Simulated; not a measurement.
## The (001) face of hcp Sc (6-atom slab): surface electronic structure

Wanted: the bands by layer, the work function or ionisation potential, and valence spectra of the (001) face of hcp Sc (6-atom slab).

Calculated with an electronic-structure code; DFT, PBE, plane-wave PAW, default files, scalar-relativistic, in the first sound run; inputs show where later runs differ.

## (1) Starting point

The structure is hexagonal, space group P6_3/mmc (No. 194). Conventional cell: a = 3.309 Å, b = 3.309 Å, c = 5.273 Å, α = 90.00°, β = 90.00°, γ = 120.00°. Nearest to Sc lie 12 Sc at 3.26 to 3.31 Å.

As a file:

```cif
data_structure
_symmetry_space_group_name_H-M 'P6_3/mmc'
_symmetry_Int_Tables_number 194
_cell_length_a 3.3090
_cell_length_b 3.3090
_cell_length_c 5.2733
_cell_angle_alpha 90.000
_cell_angle_beta 90.000
_cell_angle_gamma 120.000
_cell_volume 50.00
loop_
_atom_site_label
_atom_site_type_symbol
_atom_site_symmetry_multiplicity
_atom_site_Wyckoff_symbol
_atom_site_fract_x
_atom_site_fract_y
_atom_site_fract_z
_atom_site_occupancy
Sc1 Sc 2 c 0.66667 0.33333 0.75000 1
```

## (2) The crystal that the slab is cut from

The crystal itself, as given and without relaxation, is the reference for what the surface changes.

input.yaml

```yaml
crystal:
  lattice:
    - [3.309, 0.0, 0.0]
    - [-1.6545, 2.8656780611, 0.0]
    - [0.0, 0.0, 5.2733]
  atoms:
    - { symbol: Sc, position: [0.6666666667, 0.3333333333, 0.75] }
    - { symbol: Sc, position: [0.3333333333, 0.6666666667, 0.25] }
kpoints:
  mp_grid: { grid: [12, 12, 8] }
scf:
  occupations: { method: fermi_dirac, width: 0.05 }
  n_extra_bands: 12
hamiltonian:
  xc: pbe
  pseudopotentials: { kind: paw }
output:
  forces: true
  stress: true
  efg: { contact_densities: true }
  dos:
    projected: true
    de: 0.05
    e_range: [-30, 12]
    nscf_kmesh: { grid: [18, 18, 10] }
```

Run with:

```sh
$ dft run input.yaml --threads 4 --pin off --max-ram 8192MiB --backend cpu --events-out ev --progress --plain --runs-dir out
```

Numbers of over 12 decimals in the logs are rounded to 6 here.

The log of the run:

```text
scf.n_extra_bands = 12 over 11 filled bands (N_el = 22.0): the run solves 23 bands
Engine: dft, aarch64-unknown-linux-gnu
Pseudopotentials: kind: paw
Pseudopotential: Sc, paw, valence charge 11, recommended cutoff 420 eV (normal), Sc.paw
Functional definition: PBE
  parameter kappa = 0.804
  parameter beta = 0.066725
  exchange = pbe_x(kappa = kappa, mu = beta*pi^2/3)
  correlation = pbe_c(beta = beta)
Crystal: 2 atoms, lattice volume = 50.004 Å³
Basis set: ecut = 420 eV, 989 PW (Γ), exchange–correlation on 48×48×72 points (8 copies of the dense FFT grid, shifted against one another)
Bands: 23, of which v1, the nominal top of the filled ones, is band 11 counted from 1 (10 counted from 0)
Symmetry: 24 space group operations
Space group: P63/mmc (ITA 194), of the structure as read, at distance tolerance 3.7e-5 Å
k-points: 95 of 1152
Non-local potential: Sc, projectors of the file, l = 0: 3, l = 1: 2, l = 2: 3, l = 3: 1
PAW form: soft (Blöchl's): semilocal exchange-correlation on the pseudo side does not see the compensation charge
PAW one-centre angular grid: Sc, 590 points (default); XC on 64 Gauss nodes
Initial density: superposition of atomic densities (neutral atoms: chi_scale 0, normalization atom), corrected by the library's trained network
Initial wavefunctions: pseudopotential atomic-orbital guess
Functional: x = pbe(κ = 0.804, μ = 0.219515), c = pbe(β = 0.066725)
SCF iter   1: F=—  HF=-4271.630044 eV  |F-HF|=—  |Δ(HF+E_count)|=         —  Δρ=1.89e-3  dr2=1.70e-3  ethr=1.77e-3  ⟨swp⟩=4.7  Hψ=8509  notcnv=0  defer=42
preconditioner: auto → none  [metal: Δε(μ)=0.001 eV  Ē_g=5.398 eV  σ=0.050 eV  W_gap=0.01  n_scr=8 (ndim 8)  ℏωp=12.9 eV  f_vac=0.000  D(μ)=4.26/eV (n_scr^D=42)  sad-step TF]
SCF iter   2: F=—  HF=-4271.629338 eV  |F-HF|=—  |Δ(HF+E_count)|=   7.06e-4  Δρ=1.22e-3  dr2=8.35e-4  ethr=7.71e-6  ⟨swp⟩=1.0  Hψ=2945  notcnv=0  defer=147
SCF iter   3: F=—  HF=-4271.629333 eV  |F-HF|=—  |Δ(HF+E_count)|=   5.88e-6  Δρ=8.62e-5  dr2=3.24e-6  ethr=3.80e-6  ⟨swp⟩=2.0  Hψ=2203  notcnv=0  defer=147
SCF iter   4: F=—  HF=-4271.629302 eV  |F-HF|=—  |Δ(HF+E_count)|=   3.02e-5  Δρ=2.09e-5  dr2=7.58e-8  ethr=1.47e-8  ⟨swp⟩=2.3  Hψ=2583  notcnv=0  defer=147
iter 5 did not close the SCF: its close was put off for the readings that it lacked (scf_convergence_deferred on its scf_iter line)
SCF iter   5: F=-4271.629302 eV  HF=-4271.629302 eV  |F-HF|=8.49e-10  |Δ(HF+E_count)|=   5.30e-8  Δρ=2.05e-6  dr2=1.17e-9  ethr=3.44e-10  ⟨swp⟩=2.7  Hψ=2950  notcnv=0  defer=147
SCF iter   6: F=-4271.629302 eV  HF=-4271.629302 eV  |F-HF|=6.37e-12  |Δ(HF+E_count)|=  9.03e-10  Δρ=2.22e-7  dr2=1.18e-11  ethr=5.31e-12  ⟨swp⟩=4.5  Hψ=7254  notcnv=0
SCF 1 converged in 6 iterations: F = -4271.629302 eV  dr2 = 1.18e-11
  greatest PAW one-centre occupation: 0.998 electrons in one spin orbital (limit 2), on the Sc atom at site 1 (counted from 0), in its partial waves of l = 0
NSCF: frozen V_eff on 222 k-points
SCF converged after 6 iterations
Free energy (F): -4271.629302 eV
Harris-Foulkes:  -4271.629302 eV  (|F-HF|=6.37e-12)
Internal energy: -4271.594179 eV  (E = F + TS)
E sigma→0 (E₀):  -4271.611741 eV
Entropy (-TS):   -0.035123 eV (-17.562 meV/atom)
Fermi energy:    9.097741 eV
--- Per-component energies (eV) ---
  E_band       = -341.624454
  E_kinetic    = 520.051160
  E_local      = -1698.000106  (includes V_loc(G=0)·N_el)
  E_nonlocal   = 166.270100
  E_hartree    = 579.600988
  E_xc         = -207.880077
  E_vxc        = -257.243406  (∫ρ·V_xc dr)
  E_paw        = -1910.848567  (= ΣΔE_a)
  E_vpaw       = -231.904265  (= ΣTr[D̂ρ^β])
  E_aug_tail   = 0.000021  (compensation charges beyond the density's cutoff)
  E_ewald      = -1720.787699
  E_smearing   = -0.035123  (= −TS)
  E_closure    = 0.000000  (closes the sum)
  Σ components = -4271.629302   (vs F -4271.629302, Δ=0.00e0)
--- Forces (eV/Å), atoms counted from 1 ---
  atom   1  Sc     0.00000000     0.00000000     0.00000000
  atom   2  Sc     0.00000000    -0.00000000     0.00000000
  max |Σ_I F_I| component: 3.70e-17 eV/Å
--- Stress (GPa, compression-positive) ---
       -0.141295      -0.000000       0.000000
        0.000000      -0.141295       0.000000
        0.000000       0.000000      -1.853440
  P = ⅓ Tr σ = -0.7120 GPa (-7.120 kbar)
--- PAW observables at the nuclei: V_zz in 10²¹ V/m², potentials from the cell's mean, atoms counted from 1 ---
  atom   1  Sc V_zz =    +0.903581   η = 0.0000   by run symmetry: allowed
            electrostatic potential = -2368.150385 V   contact ρ = 48562.589691 e/Å³
  atom   2  Sc V_zz =    +0.903581   η = 0.0000   by run symmetry: allowed
            electrostatic potential = -2368.150385 V   contact ρ = 48562.589691 e/Å³
--- Band table (eV; the first three rows and the last of 95) ---
  k-point 0: bands = [... 7 lower, -18.7667, 3.9973, 7.4416, 9.5112, 10.6910, 10.6910, 10.8030, 11.0982, ... 8 higher]
  k-point 1: bands = [... 7 lower, -18.7822, 4.0984, 7.2759, 9.4999, 10.6487, 10.6487, 10.7364, 11.0422, ... 8 higher]
  k-point 2: bands = [... 7 lower, -18.7906, 4.3950, 6.8080, 9.5458, 10.5497, 10.5870, 10.5870, 10.9067, ... 8 higher]
  k-point 94: bands = [... 7 lower, -18.8363, 8.7126, 8.7126, 8.9774, 8.9774, 9.3494, 9.3494, 11.4192, ... 8 higher]
```

Elapsed: 3.1 s, on 4 threads of Arm Neoverse V2, shared host; peak memory 0.41 GiB; 9.5 s of CPU time.

In the SCF lines HF is the Harris–Foulkes energy and dr2 the Hartree energy of the density residual, in eV; the loop may stop once dr2 is under the threshold and the program's other checks hold. Hψ counts applications of the Hamiltonian.

This step gave:

- free energy: -4271.6293 eV
- energy at zero smearing: -4271.6117 eV
- smearing term TS: 0.03512 eV
- Fermi energy: 9.098 eV
- symmetry operations: 24
- pressure: -0.7120 GPa
- zero of energy: Fermi level
- share of occupied states in no projected shell: 0.0152 of the occupied states in the window
- DOS at the Fermi level: 4.652 states/eV/cell

The DOS has structure finer than the step of the table below, so its rows give means over 2 eV, whole bins alone (the curve runs from -29.7 to 7.08 eV). Peaks (eV: height): total -27.9: 46.1, 3.8: 9.00; Sc 3d 0.1: 4.38, 1.2: 5.37, 1.9: 5.22, 3.8: 8.69; Sc 4s -28.1: 0.198, -1.6: 0.724, 1.1: 0.240, 5.4: 0.359; Sc 4p* 0.1: 0.699, 1.2: 0.664, 5.4: 0.541; Sc 3p -27.9: 46.1.

* holds the states left over by the projection beside any projected weight of its own. DOS against E, zero at the Fermi level; means over each step; values in states/eV/cell:

```csv
E (eV),total,Sc 3d,Sc 4s,Sc 4p*,Sc 3p
-28,6.00,0.0177,0.0181,0,5.96
-26,0,0,0,0,0
-24,0,0,0,0,0
-22,0,0,0,0,0
-20,0,0,0,0,0
-18,0,0,0,0,0
-16,0,0,0,0,0
-14,0,0,0,0,0
-12,0,0,0,0,0
-10,0,0,0,0,0
-8,0,0,0,0,0
-6,0.00238,0,0.00238,6.2e-6,0
-4,0.316,0.0159,0.294,0.00590,0
-2,1.17,0.575,0.550,0.0409,0
0,2.89,2.51,0.138,0.243,0
2,3.77,3.55,0.0743,0.148,0
4,3.43,3.00,0.225,0.205,0
6,0.662,0.136,0.197,0.329,0
```

Recipe: projected DOS times atomic cross section and asymmetry factor (unpolarised light, 60° from the beam), occupied states only, Fermi edge at 300 K, a Lorentzian width of 0.2 eV growing by 0.03 eV per eV of binding energy, and a resolution of 0.45 eV. Curves are cut 10 eV under the photon energy, above any shell that the free atom's threshold puts out of reach, or at the lower edge of the window: 11.2 eV at 21.2 eV, 29.8 eV at 60 eV, 29.8 eV at 1486.7 eV, 29.8 eV at 8047.8 eV and 29.8 eV at 9251.7 eV. Matrix elements of the solid and inelastic losses aren't modelled, nor non-dipole terms, which matter above 3 keV.

How the area divides among the shells (%):

| shell | 21.2 eV | 60 eV | 1486.7 eV | 8047.8 eV | 9251.7 eV |
| --- | --- | --- | --- | --- | --- |
| Sc 4s | 1.5 | 1.5 | 2.4 | 9.5 | 10.7 |
| Sc 3p | 0.0 | 27.5 | 96.3 | 90.2 | 89.1 |
| Sc 3d | 98.4 | 70.9 | 1.3 | 0.2 | 0.2 |

At the Fermi level the DOS is 4.65 states/eV a cell.

## (3) Relaxing the atoms

System of this step: Sc. The cell holds 6 atoms: 6 Sc. Cell: a = 3.309 Å, b = 3.309 Å, c = 29.183 Å, α = 90.0°, β = 90.0°, γ = 120.0°. It derives from Sc. How the cell was made: stoichiometric; both faces alike. Regions: L1, 1 atom (1 Sc); L2, 1 atom (1 Sc); L3, 1 atom (1 Sc); rest, 3 atoms (3 Sc). Vacuum lies along c.

The cut or typed positions aren't at rest, and spectra shift with geometry, so the relaxation comes first. 2 atoms are held to stand for the bulk.

input.yaml

```yaml
crystal:
  lattice:
    - [3.309, 0.0, 0.0]
    - [-1.6545, 2.8656780611, 0.0]
    - [0.0, 0.0, 29.18325]
  atoms:
    - { symbol: Sc, position: [0.333333333, 0.666666667, 0.725870148] }
    - { symbol: Sc, position: [0.666666667, 0.333333333, 0.635522089] }
    - { symbol: Sc, position: [0.333333333, 0.666666667, 0.54517403] }
    - { symbol: Sc, position: [0.666666667, 0.333333333, 0.45482597] }
    - { symbol: Sc, position: [0.333333333, 0.666666667, 0.364477911] }
    - { symbol: Sc, position: [0.666666667, 0.333333333, 0.274129852] }
kpoints:
  mp_grid: { grid: [12, 12, 1] }
scf:
  occupations: { method: fermi_dirac, width: 0.05 }
  n_extra_bands: 8
hamiltonian:
  xc: pbe
  pseudopotentials: { kind: paw }
output:
  forces: true
  write_potential: true
  volumetric_format: []
relax:
  f_tol: 0.03
  max_steps: 45
  constraints: [{ sites: [2, 3] }]
```

The log of the run:

```text
[...]
Crystal: 6 atoms, lattice volume = 276.731 Å³
Basis set: ecut = 420 eV, 5521 PW (Γ), exchange–correlation on 48×48×400 points (8 copies of the dense FFT grid, shifted against one another)
Bands: 41, of which v1, the nominal top of the filled ones, is band 33 counted from 1 (32 counted from 0)
Symmetry: 12 space group operations
[...]
k-points: 19 of 144
[...]
SCF iter   1: F=—  HF=-12813.374730 eV  |F-HF|=—  |Δ(HF+E_count)|=         —  Δρ=3.22e-3  dr2=4.34e-1  ethr=1.77e-3  ⟨swp⟩=9.0  Hψ=3819  notcnv=0
[...]
SCF iter   6: F=-12813.367704 eV  HF=-12813.367707 eV  |F-HF|=2.98e-6  |Δ(HF+E_count)|=   1.40e-6  Δρ=2.10e-5  dr2=4.75e-6  ethr=2.52e-8  ⟨swp⟩=9.8  Hψ=5985  notcnv=0
SCF 1 converged in 6 iterations: F = -12813.367704 eV  dr2 = 4.75e-6
[...]
relax step   1: F+E_penalty+E_count = -12813.36770448 eV  Δ(F+E_penalty+E_count) = +0.000e0 eV  max|allowed force component| = 2.422e-1 eV/Å  Δτ_max = 0.0000 Å  (6 SCF iters, dr2 threshold 2.25e-5 eV, accepted)
[...]
SCF iter   1: F=—  HF=-12813.515271 eV  |F-HF|=—  |Δ(HF+E_count)|=         —  Δρ=8.57e-3  dr2=2.88e0  ethr=3.10e-3  ⟨swp⟩=4.2  Hψ=1867  notcnv=0
[...]
SCF iter   8: F=-12813.403286 eV  HF=-12813.403286 eV  |F-HF|=5.76e-8  |Δ(HF+E_count)|=   7.14e-7  Δρ=7.61e-6  dr2=5.41e-7  ethr=5.56e-9  ⟨swp⟩=10.8  Hψ=6023  notcnv=0
SCF 2 converged in 8 iterations: F = -12813.403286 eV  dr2 = 5.41e-7
relax step   2: F+E_penalty+E_count = -12813.40328611 eV  Δ(F+E_penalty+E_count) = -3.558e-2 eV  max|allowed force component| = 1.889e-2 eV/Å  Δτ_max = 0.1677 Å  (8 SCF iters, dr2 threshold 3.67e-6 eV, accepted)
iter 1 solved again at ethr=8.33e-10 eV; its pass at ethr=3.10e-3 eV (dr2=5.50e-7 eV) is discarded
[...]
SCF iter   4: F=-12813.403286 eV  HF=-12813.403286 eV  |F-HF|=6.08e-8  |Δ(HF+E_count)|=   2.77e-8  Δρ=2.81e-6  dr2=7.45e-8  ethr=1.52e-10  ⟨swp⟩=9.3  Hψ=4624  notcnv=0
SCF 3 converged in 4 iterations: F = -12813.403286 eV  dr2 = 7.45e-8
relax step   3: F+E_penalty+E_count = -12813.40328633 eV  Δ(F+E_penalty+E_count) = -2.178e-7 eV  max|allowed force component| = 1.931e-2 eV/Å  Δτ_max = 0.0000 Å  (4 SCF iters, accepted)
NSCF: frozen V_eff on 19 k-points
the band table was solved once a step of the walk had ended and its energy, with any forces and stress, was formed, with the checks that follow a solve (3925 applications of the Hamiltonian). They found nothing against the state; the energy, forces and stress were not computed again (output.eigenvalues in the input reference)
WARN: The output density's exchange-correlation potential varies sharply where the density is thin. Do not read a vacuum level from v_tot or v_xc, or from such a field of the output density. On a cell that repeats whose density bears no net charge and no dipole along the vacuum's axis use v_es (v_loc + v_h of the components); under efield.dipole_correction with no amplitude use v_es + v_field, which holds any externa [...]
SCF converged after 4 iterations
Free energy (F): -12813.403286 eV
[...]
Internal energy: -12813.270249 eV  (E = F + TS)
E sigma→0 (E₀):  -12813.336768 eV
Entropy (-TS):   -0.133037 eV (-22.173 meV/atom)
Fermi energy:    3.451603 eV
[...]
--- Forces (eV/Å), atoms counted from 1 ---
  atom   1  Sc     0.00000000    -0.00000000    -0.00685406
  atom   2  Sc    -0.00000000     0.00000000     0.01930775
  atom   3  Sc     0.00000000    -0.00000000    -0.09572793
  atom   4  Sc     0.00000000     0.00000000     0.09572793
  atom   5  Sc    -0.00000000    -0.00000000    -0.01930775
  atom   6  Sc     0.00000000     0.00000000     0.00685406
  max |Σ_I F_I| component: 2.78e-17 eV/Å
--- Band table (eV; the first three rows and the last of 19) ---
  k-point 0: bands = [... 29 lower, 1.6139, 3.5100, 3.5103, 3.9809, 4.1959, 4.5379, 4.8076, 4.8076, ... 4 higher]
  k-point 1: bands = [... 29 lower, 1.7426, 3.5331, 3.5362, 3.8625, 4.0955, 4.4770, 4.6823, 4.6877, ... 4 higher]
  k-point 2: bands = [... 29 lower, 2.0919, 3.5245, 3.5548, 3.5962, 3.9003, 4.3008, 4.3469, 4.3617, ... 4 higher]
  k-point 18: bands = [... 29 lower, 3.0263, 3.0263, 3.0433, 3.0464, 3.4269, 3.4269, 3.7931, 3.7931, ... 4 higher]
--- Relaxed structure (3 steps of the walk, 3 accepted, 0 SCFs on fresh bases) ---
  F+E_penalty+E_count = -12813.40328633 eV   max|allowed force component| = 1.931e-2 eV/Å
  atoms:
    - { symbol: Sc, position: [0.333333, 0.666667, 0.720123] }
    - { symbol: Sc, position: [0.666667, 0.333333, 0.634067] }
    - { symbol: Sc, position: [0.333333, 0.666667, 0.54517403] }
    - { symbol: Sc, position: [0.666667, 0.333333, 0.45482597] }
    - { symbol: Sc, position: [0.333333, 0.666667, 0.365933] }
    - { symbol: Sc, position: [0.666667, 0.333333, 0.279877] }
```

The job ended after 6.2 s (4 threads; peak memory 0.72 GiB).

The steps of the relaxation:

```
step  energy less that of the first step (eV)  largest force component (eV/Å)
   1                                   0.0000                          0.2422
   2                                  -0.0356                          0.0189
   3                                  -0.0356                          0.0193
```

The run keeps the 12 symmetry operations that it works with, so distortions that break them were not tested.

The atoms that moved most (Å):

```csv
atom,dx,dy,dz,length
Sc1,0.000,0.000,-0.168,0.168
Sc6,0.000,0.000,0.168,0.168
Sc5,0.000,0.000,0.042,0.042
Sc2,0.000,0.000,-0.042,0.042
```

This step gave:

```yaml
free_energy: -12813.4033 eV
energy_at_zero_smearing: -12813.3368 eV
smearing_term_ts: 0.1330 eV
fermi_energy: 3.452 eV
symmetry_operations: 12
work_function_upper_face: 3.493 eV
work_function_lower_face: 3.493 eV
```

The relaxation ends 5.9 meV an atom lower, with a largest force component of 0.019 eV/Å on the free atoms.

[end of part 1 of 3]

[Logs are printed without paths, hosts, clocks, repeated set-up lines and the standing remarks that a program may print on its own settings, such as how far it seeks lower states.]

[Hosts, paths, dates, database ids (printed as entryN), source tags and the programs' standing remarks are cut or masked in the printed files.]

[Maps of the electrostatic potential energy from the program leave out the sawtooth potential of an applied field or a dipole correction, so their vacuum need not be flat; work functions include it.]
